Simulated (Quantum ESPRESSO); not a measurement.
# AlN (F-43m): functionals and potentials for phonons, part 4 of 5

How much do the vibrations of AlN (F-43m) move from one level of theory to another?

Quantum ESPRESSO 7.5; DFT LDA, scalar-relativistic, plane waves, PseudoDojo norm-conserving pseudopotentials.

So far, mean static dielectric tensor (ions relaxed, fixed cell): step 6 (zone-centre analysis) 8.25; step 11 (PBE PseudoDojo norm-conserving, cell volume +4.7 %) 8.47.

### Step 14. Self-consistent run for the response, rVV10, GBRV ultrasoft

Level of this step: DFT rVV10, scalar-relativistic, plane waves, GBRV ultrasoft pseudopotentials (Quantum ESPRESSO).

Input file scf.in:

```
&CONTROL
  calculation = 'scf'
  prefix      = 'x'
  outdir      = './tmp'
  pseudo_dir  = './pseudo'
  tprnfor     = .true.
  tstress     = .true.
/
&SYSTEM
  ibrav       = 2
  celldm(1)   = 8.35533428
  nat         = 2
  ntyp        = 2
  ecutwfc     = 45.0
  ecutrho     = 270.0
  input_dft   = 'rvv10'
  occupations = 'fixed'
  nbnd        = 6
/
&ELECTRONS
  conv_thr         = 1.0d-12
  mixing_beta      = 0.7
  electron_maxstep = 100
/
ATOMIC_SPECIES
 Al     26.9815  Al.upf
 N      14.0070  N.upf
ATOMIC_POSITIONS crystal
 Al     0.000000000   0.000000000   0.000000000
 N      0.750000000   0.750000000   0.750000000
K_POINTS automatic
 8 8 8 0 0 0
```

Run with:

```
OMP_NUM_THREADS=1 mpirun -n 4 pw.x -nk 4 -in scf.in > scf.out
```

Log:

```text
[banners, grids, parts of the stress and lines that vanish by symmetry left out]
[banner, memory and clock lines left out]
Program PWSCF v.7.5

[...]
Exchange-correlation= RVV10
                           (   1   4  13   4  26   0   0)
[...]
kinetic-energy cutoff     =      45.0000  Ry
     charge density cutoff     =     270.0000  Ry
     scf convergence threshold =      1.0E-12
[...]
Exchange-correlation= RVV10
                           (   1   4  13   4  26   0   0)
[...]
24 Sym. Ops. (no inversion) found
[...]
number of k points=    29
[...]
End of self-consistent calculation
[...]
highest occupied, lowest unoccupied level (ev):     6.6813   10.1047
!    total energy              =     -27.13096523 Ry
[...]
convergence has been achieved in  15 iterations
[...]
atom    1 type  1   force =     0.00000000    0.00000000    0.00000000
     atom    2 type  2   force =    -0.00000000    0.00000000   -0.00000000
     Total force =     0.000000     Total SCF correction =     0.000000
[...]
total   stress  (Ry/bohr**3)                   (kbar)     P=        1.12
[...]
XML data file, charge density, pseudopotentials, collected wavefunctions
```

Elapsed: 3.6 s, on 4 MPI ranks of Arm Neoverse V1, shared host; 14 s of CPU time.

This step gave:

```
pressure : 0.1120 GPa
```

### Step 15. Linear response at Γ, rVV10, GBRV ultrasoft

It starts from a fresh copy of the ground state of step 14.

Input file ph.in:

```
phonons
&INPUTPH
  prefix = 'x'
  outdir = './tmp'
  fildyn = 'g.dyn'
  tr2_ph = 1.0d-18
  epsil  = .true.
/
0.000000000000 0.000000000000 0.000000000000
```

Run with:

```
OMP_NUM_THREADS=1 mpirun -n 4 ph.x -nk 4 -in ph.in > ph.out
```

Log:

```text
[banners, grids, parts of the stress and lines that vanish by symmetry left out]
[banner, memory and clock lines left out]
Program PHONON v.7.5

[...]
Exchange-correlation= RVV10
                           (   1   4  13   4  26   0   0)
[...]
kinetic-energy cut-off    =      45.0000  Ry
     charge density cut-off    =     270.0000  Ry
     convergence threshold     =      1.0E-18
[...]
Exchange-correlation= RVV10
                           (   1   4  13   4  26   0   0)
[...]
q = (   0.0000000   0.0000000   0.0000000 )
     25 Sym.Ops. (with q -> -q+G )
     G cutoff =  477.4542  (  10969 G-vectors)     FFT grid: ( 32, 32, 32)
     G cutoff =  318.3028  (   5961 G-vectors)  smooth grid: ( 25, 25, 25)
     number of k points=    29
[...]
Mode symmetry, T_d (-43m)  point group:
[...]
Dielectric constant
[...]
End of electric fields calculation
          Dielectric constant in cartesian axis
[...]
Ey  (       -0.00000        2.55011        0.00000 )
      Ez  (        0.00000        0.00000        2.55011 )
           atom    2  N     Mean Z*:       -2.56100
      Ex  (       -2.56100       -0.00000       -0.00000 )
      Ey  (       -0.00000       -2.56100        0.00000 )
      Ez  (       -0.00000        0.00000       -2.56100 )
          Effective charges Sum: Mean:       -0.01089
[...]
Effective charges (d Force / dE) in cartesian axis with asr applied:
           atom    1  Al    Mean Z*:        2.55556
[...]
atom    2  N     Mean Z*:       -2.55556
[...]
q = (    0.000000000   0.000000000   0.000000000 )
[...]
freq (    1) =      -1.976299 [THz] =     -65.922235 [cm-1]
     freq (    2) =      -1.976299 [THz] =     -65.922235 [cm-1]
     freq (    3) =      -1.976299 [THz] =     -65.922235 [cm-1]
     freq (    4) =      18.915952 [THz] =     630.968232 [cm-1]
     freq (    5) =      18.915952 [THz] =     630.968232 [cm-1]
     freq (    6) =      18.915952 [THz] =     630.968232 [cm-1]
[...]
Mode symmetry, T_d (-43m)  point group:
     freq (   1-   3) =        -65.9  [cm-1]   --> T_2  G_15 P_4   I+R
     freq (   4-   6) =        631.0  [cm-1]   --> T_2  G_15 P_4   I+R
```

Wall time 28 s (4 MPI ranks).

This step gave:

- miss of the charge sum rule: 0.01089 e
- largest acoustic frequency at the zone centre before the sum rule: -65.92 cm⁻¹
- highest optical zone-centre mode (no LO-TO term): 631.0 cm⁻¹
- lowest optical zone-centre mode: 631.0 cm⁻¹
- mean high-frequency dielectric constant: 4.597
- largest Born charge in size (third of the trace): 2.561 e

Born charge (rows field, columns displacement), before the sum rule (e), principal values of the symmetric part by kind of site:

```
atom  atoms with these values    low  middle   high   mean
 Al1                        1   2.55    2.55   2.55   2.55
  N2                        1  -2.56   -2.56  -2.56  -2.56
```

In full for Al1:

```
2.55 0.00 0.00
0.00 2.55 0.00
0.00 0.00 2.55
```

The acoustic modes at Γ come out as far as 65.9 cm⁻¹ from zero, where they should vanish, a sizeable error of basis and grid or of the response kernel of this functional; the Born charges miss their sum rule by 0.011 e, which is good.

### Step 16. Zone-centre analysis, rVV10, GBRV ultrasoft

Input file dynmat.in:

```
&INPUT
  fildyn = 'g.dyn'
  asr    = 'simple'
  fileig = 'dynmat.eig'
  lperm  = .true.
/
```

Run with:

```
dynmat.x -in dynmat.in > dynmat.out
```

Log:

```text
[banners, grids, parts of the stress and lines that vanish by symmetry left out]
[banner, memory and clock lines left out]
Program DYNMAT v.7.5

     Reading Dynamical Matrix from file g.dyn
     ...Force constants read
     ...epsilon and Z* read
     A direction for q was not specified:TO-LO splitting will be absent

     Polarizability (A^3 units)
     multiply by 0.454737 for Clausius-Mossotti correction
         6.185757    0.000000   -0.000000
         0.000000    6.185757    0.000000
[...]
IR activities are in (D/A)^2/amu units

# mode   [cm-1]    [THz]      IR
    1      0.00    0.0000    0.0000
    2      0.00    0.0000    0.0000
    3      0.00    0.0000    0.0000
    4    634.22   19.0133   16.3415
    5    634.22   19.0133   16.3415
    6    634.22   19.0133   16.3415

Electronic dielectric permittivity tensor (relative, adimensional)
[...]
... with zone-center polar mode contributions
[...]
0.000000    8.607142    0.000000
         0.000000    0.000000    8.607142
```

It took 0.44 s on 1 thread.

This step gave:

```yaml
highest_optical_zone_centre_mode_no_lo_to_term: 634.2 cm⁻¹
lowest_optical_zone_centre_mode: 634.2 cm⁻¹
mean_static_dielectric_constant: 8.607
```

Unit eigenvectors of the mass-weighted matrix after the sum rule; no LO-TO term. Modes at Γ, with each element's share of the kinetic energy:

```
mode  frequency (cm⁻¹)  symmetry  Al %  N %
   1               0.0  acoustic    66   34
   2               0.0  acoustic    66   34
   3               0.0  acoustic    66   34
   4             634.2        T2    34   66
   5             634.2        T2    34   66
   6             634.2        T2    34   66
```

With rVV10 and GBRV ultrasoft the highest optical mode lies at 634 cm⁻¹, -5.3 % from the first level, in a cell 6.2 % larger.

### Step 17. A frozen mode, rVV10, GBRV ultrasoft

The atoms are moved along one mode, by 0.015 Å at most in any Cartesian component, and the restoring forces give its frequency without the response code: a check of the response kernel of this functional.

Input file frozen.in:

```
&CONTROL
  calculation = 'scf'
  prefix      = 'x'
  outdir      = './tmp'
  pseudo_dir  = './pseudo'
  tprnfor     = .true.
/
&SYSTEM
  ibrav       = 2
  celldm(1)   = 8.35533428
  nat         = 2
  ntyp        = 2
  ecutwfc     = 45.0
  ecutrho     = 270.0
  input_dft   = 'rvv10'
  occupations = 'fixed'
  nbnd        = 6
/
&ELECTRONS
  conv_thr         = 1.0d-11
  mixing_beta      = 0.7
  electron_maxstep = 100
/
ATOMIC_SPECIES
 Al     26.9815  Al.upf
 N      14.0070  N.upf
ATOMIC_POSITIONS crystal
 Al     0.001761340  -0.001761340  -0.001761340
 N      0.746607450   0.753392550   0.753392550
K_POINTS automatic
 8 8 8 0 0 0
```

Run with:

```
OMP_NUM_THREADS=1 mpirun -n 4 pw.x -nk 4 -in frozen.in > frozen.out
```

Log:

```text
[banners, grids, parts of the stress and lines that vanish by symmetry left out]
[banner, memory and clock lines left out]
Program PWSCF v.7.5

[...]
Exchange-correlation= RVV10
                           (   1   4  13   4  26   0   0)
[...]
kinetic-energy cutoff     =      45.0000  Ry
     charge density cutoff     =     270.0000  Ry
     scf convergence threshold =      1.0E-11
[...]
Exchange-correlation= RVV10
                           (   1   4  13   4  26   0   0)
[...]
4 Sym. Ops. (no inversion) found
[...]
number of k points=    95
[...]
End of self-consistent calculation
[...]
highest occupied, lowest unoccupied level (ev):     6.7398   10.1040
!    total energy              =     -27.13070750 Ry
[...]
convergence has been achieved in  15 iterations
[...]
atom    1 type  1   force =     0.00000000    0.01196306    0.00000000
     atom    2 type  2   force =     0.00000000   -0.01196306    0.00000000
     Total force =     0.016918     Total SCF correction =     0.000000

     XML data file, charge density, pseudopotentials, collected wavefunctions
```

It took 4.7 s on 4 MPI ranks; 19 s of CPU time.

Read from the output:

| Property | Result |
| --- | --- |
| gap on the k-mesh | 3.364 eV |
| frequency from the forces | 630.9 cm⁻¹ |
| frequency from linear response | 634.2 cm⁻¹ |

The forces give 630.9 cm⁻¹ against 634.2 cm⁻¹ from linear response after the sum rule and 631.0 cm⁻¹ before it; forces and raw response share the error of the grid, so this doesn't settle which value is nearer the converged one.

### Step 18. Relaxation, PBE+D3(BJ), GBRV ultrasoft

The potential files stay those of the level before.

This step: DFT PBE+D3(BJ), scalar-relativistic, plane waves, GBRV ultrasoft pseudopotentials (Quantum ESPRESSO 7.5).

Input file relax.in:

```
&CONTROL
  calculation   = 'vc-relax'
  prefix        = 'x'
  outdir        = './tmp'
  pseudo_dir    = './pseudo'
  tprnfor       = .true.
  tstress       = .true.
  forc_conv_thr = 2.0d-05
  etot_conv_thr = 1.0d-07
  nstep         = 40
/
&SYSTEM
  ibrav           = 2
  celldm(1)       = 8.18818816
  nat             = 2
  ntyp            = 2
  ecutwfc         = 54
  ecutrho         = 324.0
  occupations     = 'fixed'
  nbnd            = 6
  vdw_corr        = 'grimme-d3'
  dftd3_version   = 4
  dftd3_threebody = .false.
/
&ELECTRONS
  conv_thr         = 1.0d-11
  mixing_beta      = 0.7
  electron_maxstep = 100
/
&IONS
/
&CELL
  press_conv_thr = 0.2
/
ATOMIC_SPECIES
 Al     26.9815  Al.upf
 N      14.0070  N.upf
ATOMIC_POSITIONS crystal
 Al     0.000000000   0.000000000   0.000000000
 N      0.750000000   0.750000000   0.750000000
K_POINTS automatic
 8 8 8 0 0 0
```

Run with:

```
OMP_NUM_THREADS=1 mpirun -n 4 pw.x -nk 4 -in relax.in > relax.out
```

Log:

```text
[banners, grids, parts of the stress and lines that vanish by symmetry left out]
[banner, memory and clock lines left out]
Program PWSCF v.7.5

[...]
kinetic-energy cutoff     =      54.0000  Ry
     charge density cutoff     =     324.0000  Ry
     scf convergence threshold =      1.0E-11
[...]
energy convergence thresh.=      1.0E-07
     force convergence thresh. =      2.0E-05
     press convergence thresh. =      2.0E-01
     Exchange-correlation= SLA  PW   PBE  PBE
                           (   1   4   3   4   0   0   0)
[...]
24 Sym. Ops. (no inversion) found
[...]
number of k points=    29
[...]
End of self-consistent calculation
[...]
highest occupied, lowest unoccupied level (ev):     7.2179   10.5415
!    total energy              =     -27.08613187 Ry
[...]
convergence has been achieved in  16 iterations
[...]
kinetic-energy cutoff     =      54.0000  Ry
     charge density cutoff     =     324.0000  Ry
     scf convergence threshold =      1.0E-13
[...]
press convergence thresh. =      2.0E-01
     Exchange-correlation= SLA  PW   PBE  PBE
                           (   1   4   3   4   0   0   0)
[...]
24 Sym. Ops. (no inversion) found
[...]
number of k points=    29
[...]
End of self-consistent calculation
[...]
highest occupied, lowest unoccupied level (ev):     6.9131   10.2227
!    total energy              =     -27.08699074 Ry
[...]
convergence has been achieved in  19 iterations
[...]
atom    1 type  1   force =    -0.00000000    0.00000000    0.00000000
     atom    2 type  2   force =     0.00000000   -0.00000000    0.00000000
     Total force =     0.000000     Total SCF correction =     0.000000
[...]
total   stress  (Ry/bohr**3)                   (kbar)     P=        0.02
[...]
XML data file, charge density, pseudopotentials, collected wavefunctions
```

Run time: 7.8 s. Hardware: 4 MPI ranks; 31 s of CPU time.

The steps of the relaxation:

```
step  energy less that of the first step (eV)  largest force (eV/Å)  pressure (GPa)  volume (Å³)
   1                                   0.0000                0.0000            6.17        20.34
   2                                  -0.0112                0.0000           -0.47        20.98
   3                                  -0.0112                0.0000           -0.02        20.94
   4                                  -0.0112                0.0000            0.00        20.94
   5                                  -0.0117                0.0000            0.00        20.94
```

```
conventional cell, symmetrised  before  after  change
                         a (Å)   4.333  4.375  +1.0 %
                         b (Å)   4.333  4.375  +1.0 %
                         c (Å)   4.333  4.375  +1.0 %
              volume (Å³/atom)   10.17  10.47  +2.9 %
```

The relaxed structure:

```
Al N
1.0
    -2.18752    0.00000    2.18752
     0.00000    2.18752    2.18752
    -2.18752    2.18752    0.00000
Al N
1 1
Direct
  0.00000 0.00000 0.00000
  0.75000 0.75000 0.75000
```

This step gave:

```
volume per atom   : 10.47 Å³
pressure          : 0.002 GPa
gap on the k-mesh : 3.310 eV
```

The volume changes by +2.9 % from the cell with which this run began.

### Step 19. Self-consistent run for the response, PBE+D3(BJ), GBRV ultrasoft

Edit scf.in of step 14 so:

```diff
@@ -9,11 +9,13 @@
 &SYSTEM
-  ibrav       = 2
-  celldm(1)   = 8.35533428
-  nat         = 2
-  ntyp        = 2
-  ecutwfc     = 45.0
-  ecutrho     = 270.0
-  input_dft   = 'rvv10'
-  occupations = 'fixed'
-  nbnd        = 6
+  ibrav           = 2
+  celldm(1)       = 8.26760902
+  nat             = 2
+  ntyp            = 2
+  ecutwfc         = 45.0
+  ecutrho         = 270.0
+  occupations     = 'fixed'
+  nbnd            = 6
+  vdw_corr        = 'grimme-d3'
+  dftd3_version   = 4
+  dftd3_threebody = .false.
 /
```

Run with:

```
OMP_NUM_THREADS=1 mpirun -n 4 pw.x -nk 4 -in scf.in > scf.out
```

Log:

```text
[banners, grids, parts of the stress and lines that vanish by symmetry left out]
[banner, memory and clock lines left out]
Program PWSCF v.7.5

[...]
kinetic-energy cutoff     =      45.0000  Ry
     charge density cutoff     =     270.0000  Ry
     scf convergence threshold =      1.0E-12
[...]
Exchange-correlation= SLA  PW   PBE  PBE
                           (   1   4   3   4   0   0   0)
[...]
24 Sym. Ops. (no inversion) found
[...]
number of k points=    29
[...]
End of self-consistent calculation
[...]
highest occupied, lowest unoccupied level (ev):     6.9133   10.2228
!    total energy              =     -27.08672660 Ry
[...]
convergence has been achieved in  15 iterations
[...]
atom    1 type  1   force =    -0.00000000    0.00000000   -0.00000000
     atom    2 type  2   force =     0.00000000   -0.00000000    0.00000000
     Total force =     0.000000     Total SCF correction =     0.000000
[...]
total   stress  (Ry/bohr**3)                   (kbar)     P=        1.11
[...]
XML data file, charge density, pseudopotentials, collected wavefunctions
```

The job ended after 1.8 s (4 MPI ranks).

This step gave:

```
pressure          : 0.1110 GPa
gap on the k-mesh : 3.309 eV
```

### Step 20. Hessian of the dispersion term, PBE+D3(BJ), GBRV ultrasoft

The dispersion term is no part of the electronic response, so its second derivatives are made apart and read by ph.x.

Input file d3hess.in:

```
&INPUT
  prefix = 'x'
  outdir = './tmp'
  step   = 0.001
/
```

Run with:

```
d3hess.x -in d3hess.in > d3hess.out
```

Log:

```text
[banner, memory and clock lines left out]
Program d3hess v.7.5

     ./tmp/x.save/

     IMPORTANT: XC functional enforced from input :
     Exchange-correlation= PBE
                           (   1   4   3   4   0   0   0)
     Any further DFT definition will be discarded
     Please, verify this is what you really want

     G-vector sticks info

     Differentiation step:           0.001000000000
     DFT-D3 version:    4
     DFT-D3 threebody: F
     Using a general (and memory consuming) algorithm for any q

 |G(force)| =   7.9196315138145203E-003  supercell gradient
 |G(force)| =   7.4546300110590995E-009  supercell gradient for atoms in the unit cell
 |G(force)| =   7.4546300110590995E-009  unit cell gradient

     Number of images for CN:    9   9   9

     Number of images for VdW:   20  20  20

     DFT-D3 dispersion forces in the unit cell:
     atom    1 type  1   force =     0.00000000   -0.00000000   -0.00000000
     atom    2 type  2   force =    -0.00000000    0.00000000    0.00000000

     Number of cells replicated along each semiaxis:   20  20  20

     Number of cells used for Hessian allocations:   20  20  20
     Number of cells in the supercell (Hessian):     68921
     Number of atoms in the supercell (Hessian):    137842
     Hessian allocation dimensions:   2481156

     Three body terms in DFT-D3 disabled for Hessian calculation
     Displacement step:    1   1  -1

 |G(force)| =   1.2604536584292992E-002  supercell gradient
 |G(force)| =   3.2322278062940404E-008  supercell gradient for atoms in the unit cell
 |G(force)| =   3.2322278062940404E-008  unit cell gradient
     Displacement step:    1   1   1

 |G(force)| =   1.2604692268595853E-002  supercell gradient
 |G(force)| =   2.7341989608555590E-008  supercell gradient for atoms in the unit cell
 |G(force)| =   2.7341989608555590E-008  unit cell gradient
 |H(unit cell)| =   5.4694653110388781E-008
     Displacement step:    1   2  -1

 |G(force)| =   1.2604692268593828E-002  supercell gradient
 |G(force)| =   2.7341989609426991E-008  supercell gradient for atoms in the unit cell
 |G(force)| =   2.7341989609426991E-008  unit cell gradient
     Displacement step:    1   2   1

 |G(force)| =   1.2604536584292964E-002  supercell gradient
 |G(force)| =   3.2322278062399295E-008  supercell gradient for atoms in the unit cell
 |G(force)| =   3.2322278062399295E-008  unit cell gradient
 |H(unit cell)| =   5.4694653108708982E-008
     Displacement step:    1   3  -1

 |G(force)| =   1.2604692268593736E-002  supercell gradient
 |G(force)| =   2.7341989609188197E-008  supercell gradient for atoms in the unit cell
 |G(force)| =   2.7341989609188197E-008  unit cell gradient
     Displacement step:    1   3   1

 |G(force)| =   1.2604536584292742E-002  supercell gradient
 |G(force)| =   3.2322278062639091E-008  supercell gradient for atoms in the unit cell
 |G(force)| =   3.2322278062639091E-008  unit cell gradient
 |H(unit cell)| =   5.4694653109613984E-008
     Displacement step:    2   1  -1

 |G(force)| =   7.9197975038456901E-003  supercell gradient
 |G(force)| =   7.2921779552755968E-008  supercell gradient for atoms in the unit cell
 |G(force)| =   7.2921779552755968E-008  unit cell gradient
     Displacement step:    2   1   1

 |G(force)| =   7.9196062429503812E-003  supercell gradient
 |G(force)| =   8.2871769313454070E-008  supercell gradient for atoms in the unit cell
 |G(force)| =   8.2871769313454070E-008  unit cell gradient
 |H(unit cell)| =   1.5082393430591656E-007
     Displacement step:    2   2  -1

 |G(force)| =   7.9196062429503482E-003  supercell gradient
 |G(force)| =   8.2871769312666514E-008  supercell gradient for atoms in the unit cell
 |G(force)| =   8.2871769312666514E-008  unit cell gradient
     Displacement step:    2   2   1

 |G(force)| =   7.9197975038458445E-003  supercell gradient
 |G(force)| =   7.2921779555873486E-008  supercell gradient for atoms in the unit cell
 |G(force)| =   7.2921779555873486E-008  unit cell gradient
 |H(unit cell)| =   1.5082393430598779E-007
     Displacement step:    2   3  -1

 |G(force)| =   7.9196062429502789E-003  supercell gradient
 |G(force)| =   8.2871769311880375E-008  supercell gradient for atoms in the unit cell
 |G(force)| =   8.2871769311880375E-008  unit cell gradient
     Displacement step:    2   3   1

 |G(force)| =   7.9197975038457474E-003  supercell gradient
 |G(force)| =   7.2921779555330088E-008  supercell gradient for atoms in the unit cell
 |G(force)| =   7.2921779555330088E-008  unit cell gradient
 |H(unit cell)| =   1.5082393430527682E-007

     Writing Hessian on file: ./tmp/x.hess
```

Wall time 2.4 s (1 thread).

(Continued in part 5 of 5.)

[Host names and launcher messages were left out of these logs when they were recorded.]

[Logs are printed without paths, hosts, clocks, repeated set-up lines and the standing remarks that a program may print on its own settings, such as how far it seeks lower states.]

[Hosts, paths, dates, database ids (printed as entryN), source tags and the programs' standing remarks are cut or masked in the printed files.]
